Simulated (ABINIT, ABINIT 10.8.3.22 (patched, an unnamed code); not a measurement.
**NaH (Fm-3m): changed settings of a GW run in ABINIT**

Aim: change inputs of a GW run on NaH (Fm-3m) and see what moves.

Calculated with ABINIT 10.8.3.22 (patched build); PBE and many-body steps on it, plane waves.

Report form: the programs' logs are mostly left out.

## Step 1: The starting structure

It takes space group Fm-3m (No. 225, cubic). The conventional cell has a = 4.773 Å, b = 4.773 Å, c = 4.773 Å, α = 90.00°, β = 90.00°, γ = 90.00°. Nearest to Na lie 6 H at 2.39 Å. Nearest to H lie 6 Na at 2.39 Å. Farther neighbours are not listed.

The cell and positions are those that the Materials Project relaxed with its own functionals (PBE, PBE+U or r2SCAN), kept fixed.

## Step 2: Screening, 4×4×4 mesh, 38 bands, screening to 141.5 eV

This step: ABINIT 10.8.3.22 (patched build); RPA screening on PBE, plane waves, norm-conserving pseudopotentials.

The RPA dielectric matrix is built and inverted for each q.

File run.abi:

```
acell 3*1.0 Angstrom
rprim 
  -0.000000000000 2.386421665200 2.386421665200
  2.386421665200 -0.000000000000 2.386421665200
  2.386421665200 2.386421665200 -0.000000000000
ntypat 2
znucl 11 1
natom 2
typat 1 2
xred 
  0.000000000000 0.000000000000 0.000000000000
  0.500000000000 0.500000000000 0.500000000000
pp_dirpath "pseudos"
pseudos "Na.upf, H.upf"
ecut 38
ngkpt 4 4 4
nshiftk 1
shiftk 0 0 0
kptopt 1
chksymbreak 0
istwfk *1
occopt 1
irdwfk 1
optdriver 3
nband 38
ecuteps 5.2
inclvkb 2
awtr 1
symchi 1
indata_prefix "in"
outdata_prefix "out"
tmpdata_prefix "tmp"
```

The run is started by

```
abinit run.abi > log
```

The job ended after 5.7 s (1 MPI rank of Arm Neoverse V2, shared host; peak memory 0.14 GiB).

This step gave:

| Quantity | Value |
| --- | --- |
| ε∞ with local fields, on this mesh, along the program's q direction | 2.884 |
| the same without local fields | 3.191 |
| plasma frequency | 22.52 eV |
| plane waves in the screening matrix | 113 |

Local fields lower ε∞ by 10 %. On a Γ-centred mesh this coarse the value itself is usually too large, while a short band sum pulls it down.

## Step 3: Base

The self-energy is evaluated for the states that the input lists, and the levels follow from it, in one-shot runs by the linearised quasiparticle equation.

This step: G0W0 on PBE, plane waves, norm-conserving pseudopotentials.

run.abi, as its differences from that of step 2:

```diff
@@ -23,8 +23,19 @@
 irdwfk 1
-optdriver 3
+optdriver 4
 nband 38
+gwcalctyp 0
+ecutsigx 38
+symsigma 1
+nkptgw 3
+kptgw 
+  -0.2500000000 0.5000000000 0.2500000000
+  0.5000000000 0.0000000000 0.0000000000
+  0.0000000000 0.0000000000 0.0000000000
+bdgw 
+  4 7
+  3 7
+  2 9
 ecuteps 5.2
-inclvkb 2
-awtr 1
-symchi 1
+irdscr 1
+ppmodel 1
 indata_prefix "in"
```

The run is started by

```
abinit run.abi > log
```

The job ended after 5.8 s (1 MPI rank; peak memory 0.15 GiB).

Numbers from this step:

| Quantity | Value |
| --- | --- |
| G0W0 gap on the points computed | 5.996 eV |
| starting gap on the mesh | 3.829 eV |
| k of the valence top | -0.25, 0.5, 0.25 |
| k of the conduction bottom | 0.5, 0, 0 |
| Z at the valence top | 0.77 |
| Z at the conduction bottom | 0.83 |
| least direct G0W0 gap on the computed points | 6.955 eV |

The gap on the mesh goes from 3.83 eV to 6.00 eV, a correction of +2.17 eV.

## Step 4: Another k mesh than the file's

run.abi, as its differences from that of step 3:

```diff
@@ -15,3 +15,3 @@
 ecut 38
-ngkpt 4 4 4
+ngkpt 5 5 5
 nshiftk 1
```

The run is started by

```
abinit run.abi > log
```

Run time: 0.85 s. Hardware: 1 MPI rank; peak memory 0.05 GiB.

The run stopped with an error after 0.85 s.

The program's words: Cannot continue, basic dimensions/parameters reported in the header do not agree with input file. Check consistency between the content of the WFK external file and the input file.

The fault put into this input: another k mesh than the file's.

## Step 5: Side by side

Times are wall times on 1 MPI rank of Arm Neoverse V2, shared host, good to a factor of about two. A run's time includes the screening step that it read.

```csv
run,mesh,bands,screening cutoff (eV),DFT gap (eV),gap on the mesh (eV),direct (eV),ε∞ used,time
base,4×4×4,38,141.5,3.829,5.996,6.955,2.88,12 s
```

## Step 6: Results

| Quantity | Value |
| --- | --- |
| base | 5.996 eV |
| known limits | not at the basis limit; coarse k mesh |

What this shows: Bands and cutoff are finite, so the gap is not at the basis limit. The miss can reach some tenths of an eV and take either sign; the mesh is an error of its own. In the G0W0 run levels were corrected at 3 k points alone, so a gap called «on the mesh» is the least over those, and an edge elsewhere would be missed. The 4×4×4 mesh is coarse for this cell, which bears on the long-range parts of exchange and screening.

[Paths, hosts, dates, memory and timing lines, banners, echoed tables and standing remarks are left out of the program output.]

[Logs are printed without paths, hosts, clocks, repeated set-up lines and the standing remarks that a program may print on its own settings, such as how far it seeks lower states.]

[Runs of the session that timed out or met a known fault of the program may be left out.]

[Hosts, paths, dates, database ids (printed as entryN), source tags and the programs' standing remarks are cut or masked in the printed files.]

[G0W0 gaps are taken among the corrected bands and points alone; a level outside them can change the order at an edge.]

[Where the unnamed code stands beside ABINIT at settings called matched, ABINIT's density can come from a denser mesh and the files from another edition; pairs whose starting gaps differed by over 0.03 eV were left out, so agreement reads better than it is.]
